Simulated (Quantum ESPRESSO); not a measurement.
# The states of the two spins in KFeF3

Where do the states of the two spins of KFeF3 lie?

Method: PBEsol with U = 4.5 eV on Fe d (ortho-atomic projectors); plane waves with GBRV 1.5 PBEsol potentials, no spin-orbit coupling, in Quantum ESPRESSO 7.5.

### 1. Starting point

Symmetry: Pm-3m, No. 221, cubic system. The conventional cell has a = 4.120 Å, b = 4.120 Å, c = 4.120 Å, α = 90.00°, β = 90.00°, γ = 90.00°. Nearest to K lie 12 F at 2.91 Å. Nearest to Fe lie 6 F at 2.06 Å. Nearest to F lie 2 Fe at 2.06 Å and 4 K at 2.91 Å. Nearest to F lie 2 Fe at 2.06 Å and 4 K at 2.91 Å. Farther neighbours and most contacts between anions are not listed.

The cell comes from the Crystallography Open Database.

### 2. The magnetic state

This state came out lowest in a comparison of starts that is told elsewhere.

pw.in reads:

```
&CONTROL
  calculation = 'scf'
  prefix = 'pwscf'
  outdir = './tmp'
  pseudo_dir = './pseudo'
  disk_io = 'low'
/
&SYSTEM
  ibrav = 0
  celldm(1) = 8
  nat = 10
  ntyp = 4
  ecutwfc = 40
  ecutrho = 280
  nbnd = 64
  occupations = 'smearing'
  smearing = 'fd'
  degauss = 0.00367493
  nspin = 2
  starting_magnetization(1) = 0
  starting_magnetization(2) = 0.25
  starting_magnetization(3) = -0.25
  starting_magnetization(4) = 0
/
&ELECTRONS
  conv_thr = 2d-08
  electron_maxstep = 150
  mixing_beta = 0.3
/
ATOMIC_SPECIES
K      39.0983 k_pbesol_v1.4.uspp.F.UPF
Fe1    55.8450 fe_pbesol_v1.5.uspp.F.UPF
Fe2    55.8450 fe_pbesol_v1.5.uspp.F.UPF
F      18.9984 f_pbesol_v1.4.uspp.F.UPF
CELL_PARAMETERS alat
   0.9731617110292    0.0000000000000    0.0000000000000
   0.0000000000000    1.9463234220583    0.0000000000000
   0.0000000000000    0.9731617110292    0.9731617110292
ATOMIC_POSITIONS crystal
K       0.5000000000    0.0000000000    0.5000000000
K       0.5000000000    0.5000000000    0.5000000000
Fe1     0.0000000000    0.0000000000    0.0000000000
Fe2     0.0000000000    0.5000000000    0.0000000000
F       0.5000000000    0.0000000000    0.0000000000
F       0.5000000000    0.5000000000    0.0000000000
F       0.0000000000    0.2500000000    0.0000000000
F       0.0000000000    0.7500000000    0.0000000000
F       0.0000000000    0.7500000000    0.5000000000
F       0.0000000000    0.2500000000    0.5000000000
K_POINTS automatic
6 3 6 0 0 0
HUBBARD {ortho-atomic}
U Fe1-3d 4.5000
U Fe2-3d 4.5000
```

Command:

```
> OMP_NUM_THREADS=1 mpirun -n 4 pw.x -nk 4 -in pw.in > pw.out
```

The log of the run:

```text
Program PWSCF v.7.5 starts

     Message from routine setup:
     using ibrav=0 with symmetry is DISCOURAGED, use correct ibrav instead

     K-points division:     npool     =       4
     Subspace diagonalization in iterative solution of the eigenvalue problem:

     bravais-lattice index     =            0
     lattice parameter (alat)  =       8.0000  a.u.
     unit-cell volume          =     943.7457 (a.u.)^3
     number of atoms/cell      =           10
     number of atomic types    =            4
     number of electrons       =        92.00
     number of Kohn-Sham states=           64
     kinetic-energy cutoff     =      40.0000  Ry
     charge density cutoff     =     280.0000  Ry
     scf convergence threshold =      2.0E-08
     mixing beta               =       0.3000
     number of iterations used =            8  plain     mixing
     Exchange-correlation= SLA  PW   PSX  PSC
                           (   1   4  10   8   0   0   0)
     Hubbard projectors: ortho-atomic
     Hubbard parameters of DFT+U (Dudarev formulation) in eV:
     U(Fe1-3d) =  4.5000
     U(Fe2-3d) =  4.5000

     Internal variables: lda_plus_u =T, lda_plus_u_kind = 0

     Internal variables: orbital_resolved =F, hub_pot_fix =F, apply_U = F

     celldm(1)=   8.000000  celldm(2)=   0.000000  celldm(3)=   0.000000
     celldm(4)=   0.000000  celldm(5)=   0.000000  celldm(6)=   0.000000

     crystal axes: (cart. coord. in units of alat)
               a(1) = (   0.973162   0.000000   0.000000 )
               a(2) = (   0.000000   1.946323   0.000000 )
               a(3) = (   0.000000   0.973162   0.973162 )

     reciprocal axes: (cart. coord. in units 2 pi/alat)
               b(1) = (  1.027578  0.000000  0.000000 )
               b(2) = (  0.000000  0.513789 -0.513789 )
               b(3) = (  0.000000  0.000000  1.027578 )

     PseudoPot. # 1 for K  read from file:
     k_pbesol_v1.4.uspp.F.UPF
     Pseudo is Ultrasoft + core correction, Zval =  9.0

     PseudoPot. # 2 for Fe read from file:
     fe_pbesol_v1.5.uspp.F.UPF
     Pseudo is Ultrasoft + core correction, Zval = 16.0

     PseudoPot. # 3 for Fe read from file:
     fe_pbesol_v1.5.uspp.F.UPF
     Pseudo is Ultrasoft + core correction, Zval = 16.0

     PseudoPot. # 4 for F  read from file:
     f_pbesol_v1.4.uspp.F.UPF
     Pseudo is Ultrasoft, Zval =  7.0

     atomic species   valence    mass     pseudopotential
     K                 9.00    39.09830     K ( 1.00)
     Fe1              16.00    55.84500     Fe( 1.00)
     Fe2              16.00    55.84500     Fe( 1.00)
     F                 7.00    18.99840     F ( 1.00)

     Starting magnetic structure
     atomic species   magnetization
     K               0.000
     Fe1             0.250
     Fe2            -0.250
     F               0.000

     16 Sym. Ops., with inversion, found

   Cartesian axes

     site n.     atom                  positions (alat units)
         1        K      tau(   1) = (   0.4865809   0.4865809   0.4865809  )
         2        K      tau(   2) = (   0.4865809   1.4597426   0.4865809  )
         3        Fe1    tau(   3) = (   0.0000000   0.0000000   0.0000000  )
         4        Fe2    tau(   4) = (   0.0000000   0.9731617   0.0000000  )
         5        F      tau(   5) = (   0.4865809   0.0000000   0.0000000  )
         6        F      tau(   6) = (   0.4865809   0.9731617   0.0000000  )
         7        F      tau(   7) = (   0.0000000   0.4865809   0.0000000  )
         8        F      tau(   8) = (   0.0000000   1.4597426   0.0000000  )
         9        F      tau(   9) = (   0.0000000   1.9463234   0.4865809  )
        10        F      tau(  10) = (   0.0000000   0.9731617   0.4865809  )

     number of k points=    24  Fermi-Dirac smearing, width (Ry)=  0.0037
                       cart. coord. in units 2pi/alat
        k(    1) = (   0.0000000   0.0000000   0.0000000), wk =   0.0092593
        k(    2) = (   0.0000000   0.0000000   0.1712631), wk =   0.0370370
        k(    3) = (   0.0000000   0.0000000   0.3425261), wk =   0.0370370
        k(    4) = (   0.0000000   0.0000000  -0.5137892), wk =   0.0092593
        k(    5) = (   0.0000000   0.1712631  -0.1712631), wk =   0.0370370
        [... 19 further k-points ...]

     Dense  grid:    74749 G-vectors     FFT dimensions: (  45,  90,  60)

     Smooth grid:    32235 G-vectors     FFT dimensions: (  32,  64,  45)

     Check: negative core charge=   -0.000021
     Generating pointlists ...
     new r_m :   0.2839 (alat units)  2.2708 (a.u.) for type    1
     new r_m :   0.2007 (alat units)  1.6057 (a.u.) for type    2
     new r_m :   0.2007 (alat units)  1.6057 (a.u.) for type    3
     new r_m :   0.2007 (alat units)  1.6057 (a.u.) for type    4

     Initial potential from superposition of free atoms

     starting charge      88.9927, renormalised to      92.0000

     STARTING HUBBARD OCCUPATIONS:

     =================== HUBBARD OCCUPATIONS ===================
     ------------------------ ATOM    3 ------------------------
     Tr[ns(  3)] (up, down, total) =   5.00000  0.00000  5.00000
     Atomic magnetic moment for atom   3 =   5.00000
     [... lines left out ...]
     ------------------------ ATOM    4 ------------------------
     Tr[ns(  4)] (up, down, total) =   0.00000  5.00000  5.00000
     Atomic magnetic moment for atom   4 =  -5.00000
     [... lines left out ...]
     Number of occupied Hubbard levels =   10.0000

     Atomic wfc used for Hubbard projectors are orthogonalized

     Starting wfcs are   66 randomized atomic wfcs

     Self-consistent Calculation

     iteration #  1     ecut=    40.00 Ry     beta= 0.30
     Davidson diagonalization with overlap
     ethr =  1.00E-02,  avg # of iterations =  6.7

     =================== HUBBARD OCCUPATIONS ===================
     ------------------------ ATOM    3 ------------------------
     Tr[ns(  3)] (up, down, total) =   4.95699  0.97120  5.92819
     Atomic magnetic moment for atom   3 =   3.98580
     [... lines left out ...]
     ------------------------ ATOM    4 ------------------------
     Tr[ns(  4)] (up, down, total) =   0.97153  4.95697  5.92850
     Atomic magnetic moment for atom   4 =  -3.98543
     [... lines left out ...]
     Number of occupied Hubbard levels =   11.8567

     Threshold (ethr) on eigenvalues was too large:
     Diagonalizing with lowered threshold

     Davidson diagonalization with overlap
     ethr =  3.72E-04,  avg # of iterations =  2.8

     total energy              =    -905.68179425 Ry
     estimated scf accuracy    <       0.36729302 Ry

     total magnetization       =     0.00 Bohr mag/cell
     absolute magnetization    =     8.19 Bohr mag/cell

     iteration #  2     ecut=    40.00 Ry     beta= 0.30
     Davidson diagonalization with overlap
     ethr =  3.99E-04,  avg # of iterations =  2.6

     total energy              =    -905.77295248 Ry
     estimated scf accuracy    <       0.15217131 Ry

     total magnetization       =    -0.00 Bohr mag/cell
     absolute magnetization    =     7.73 Bohr mag/cell

     [... further iterations left out ...]

     iteration # 12     ecut=    40.00 Ry     beta= 0.30
     Davidson diagonalization with overlap
     ethr =  4.40E-10,  avg # of iterations =  3.0

     total energy              =    -905.79203627 Ry
     estimated scf accuracy    <       0.00000009 Ry

     total magnetization       =     0.00 Bohr mag/cell
     absolute magnetization    =     7.82 Bohr mag/cell

     iteration # 13     ecut=    40.00 Ry     beta= 0.30
     Davidson diagonalization with overlap
     ethr =  9.40E-11,  avg # of iterations =  1.6

     Magnetic moment per site  (integrated on atomic sphere of radius R)
     atom   1 (R=0.284)  charge=  7.6780  magn=  0.0000
     atom   2 (R=0.284)  charge=  7.6780  magn=  0.0000
     atom   3 (R=0.201)  charge= 13.3294  magn=  3.4685
     atom   4 (R=0.201)  charge= 13.3295  magn= -3.4684
     atom   5 (R=0.201)  charge=  6.6076  magn=  0.0725
     atom   6 (R=0.201)  charge=  6.6076  magn= -0.0725
     atom   7 (R=0.201)  charge=  6.6166  magn=  0.0000
     atom   8 (R=0.201)  charge=  6.6166  magn=  0.0000
     atom   9 (R=0.201)  charge=  6.6167  magn=  0.0000
     atom  10 (R=0.201)  charge=  6.6167  magn=  0.0000

     End of self-consistent calculation

     =================== HUBBARD OCCUPATIONS ===================
     ------------------------ ATOM    3 ------------------------
     Tr[ns(  3)] (up, down, total) =   4.96439  1.18372  6.14811
     Atomic magnetic moment for atom   3 =   3.78067
     [... lines left out ...]
     ------------------------ ATOM    4 ------------------------
     Tr[ns(  4)] (up, down, total) =   1.18384  4.96439  6.14823
     Atomic magnetic moment for atom   4 =  -3.78055
     [... lines left out ...]
     Number of occupied Hubbard levels =   12.2963

     [... lines left out ...]
     the Fermi energy is     8.0273 ev

!    total energy              =    -905.79203645 Ry
     estimated scf accuracy    <          7.9E-09 Ry
     smearing contrib. (-TS)   =      -0.00376318 Ry
     internal energy E=F+TS    =    -905.78827326 Ry

     The total energy is F=E-TS. E is the sum of the following terms:
     one-electron contribution =    -574.14558134 Ry
     hartree contribution      =     328.79935063 Ry
     xc contribution           =    -131.43376123 Ry
     ewald contribution        =    -529.23642962 Ry
     Hubbard energy            =       0.22814830 Ry

     total magnetization       =     0.00 Bohr mag/cell
     absolute magnetization    =     7.82 Bohr mag/cell

     convergence has been achieved in  13 iterations

=------------------------------------------------------------------------------=
   JOB DONE.
=------------------------------------------------------------------------------=
```

The job ended after 77 s (4 MPI ranks of Intel Xeon Platinum 8488C (Sapphire Rapids), shared host; peak memory 0.91 GiB).

Spin moment in the atom's sphere by atom:

```csv
atom,spin moment in the atom's sphere (μB)
K1,0.00
K2,0.00
Fe3,3.47
Fe4,-3.47
F5,0.07
F6,-0.07
F7,0.00
F8,0.00
F9,0.00
F10,0.00
```

Numbers from this step:

```yaml
smearing_term_ts: 0.05120 eV
magnetization: 0 μB
absolute_magnetization: 7.816 μB
final_state: antiferromagnetic
```

[end of part 1 of 2]

[Logs and program files are shortened in this print: banners, set-up blocks, solver, clock and traceback lines can be left out without a mark of their own.]

[Logs are printed without paths, hosts, clocks, repeated set-up lines and the standing remarks that a program may print on its own settings, such as how far it seeks lower states.]

[Hosts, paths, dates, database ids (printed as entryN), source tags and the programs' standing remarks are cut or masked in the printed files.]

[Where a cell is said to come from a database of computed structures, the database is the Materials Project.]
